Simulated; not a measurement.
In doubt: masses and optical values from hybrid runs of this build are listed as unsure (in some of the runs), which bears on the screening that GW takes from such a start.

Consider Te2Mo (P6_3/mmc).

```xyz
6
Lattice="3.5182 0.0000 0.0000 -1.7591 3.0469 0.0000 0.0000 0.0000 13.9736" Properties=species:S:1:pos:R:3 pbc="T T T"
Te    0.0000    2.0312    8.6776
Te    1.7591    1.0156    1.6908
Te    0.0000    2.0312   12.2828
Te    1.7591    1.0156    5.2960
Mo    0.0000    2.0312    3.4934
Mo    1.7591    1.0156   10.4802
```

The cell and positions come from the Crystallography Open Database and are kept as given unless a step says otherwise. Spin-orbit coupling is left out unless a run names it.

Gaps computed with an electronic-structure code without a self-energy: HSE06 1.11 eV.

Q: What gap should G0W0 on HSE06 give (6×6×2 mesh, 890 empty bands, screening to 190 eV, hard PAW files)?

About 1.19 eV: on its mesh the run moves the gap from 1.24 eV by −0.05 eV. Bands and cutoff are finite, so the gap is not at the basis limit. The miss can reach some tenths of an eV and take either sign; the mesh is an error of its own. The many-body steps are scalar-relativistic: spin-orbit coupling is not in them.

Wall times in the study that this comes from, which may hold more runs than are used here (HSE06, Te2Mo, 6 atoms, k-mesh 6×6×2), all on 1 × NVIDIA H100 80GB HBM3 (shared by up to 3 runs) with 4 threads of AMD EPYC 7R13 (Zen 3), shared host:

| run | cutoff | empty bands | screening cutoff | frequencies | wall time |
| --- | --- | --- | --- | --- | --- |
| SCF and bands | 420 eV | – | – | – | 34 s |
| G0W0 | 640 eV | 890 | 190 eV | contour deformation | 4.3 min |

[Paths, hosts, dates, memory and timing lines, banners, echoed tables and standing remarks are left out of the program output.]

[Logs are printed without paths, hosts, clocks, repeated set-up lines and the standing remarks that a program may print on its own settings, such as how far it seeks lower states.]

[Runs of the session that timed out or met a known fault of the program may be left out.]

[Cells called generated may have been cut or substituted from an entry of the Crystallography Open Database or the Materials Project.]

[Hosts, paths, dates, database ids (printed as entryN), source tags and the programs' standing remarks are cut or masked in the printed files.]
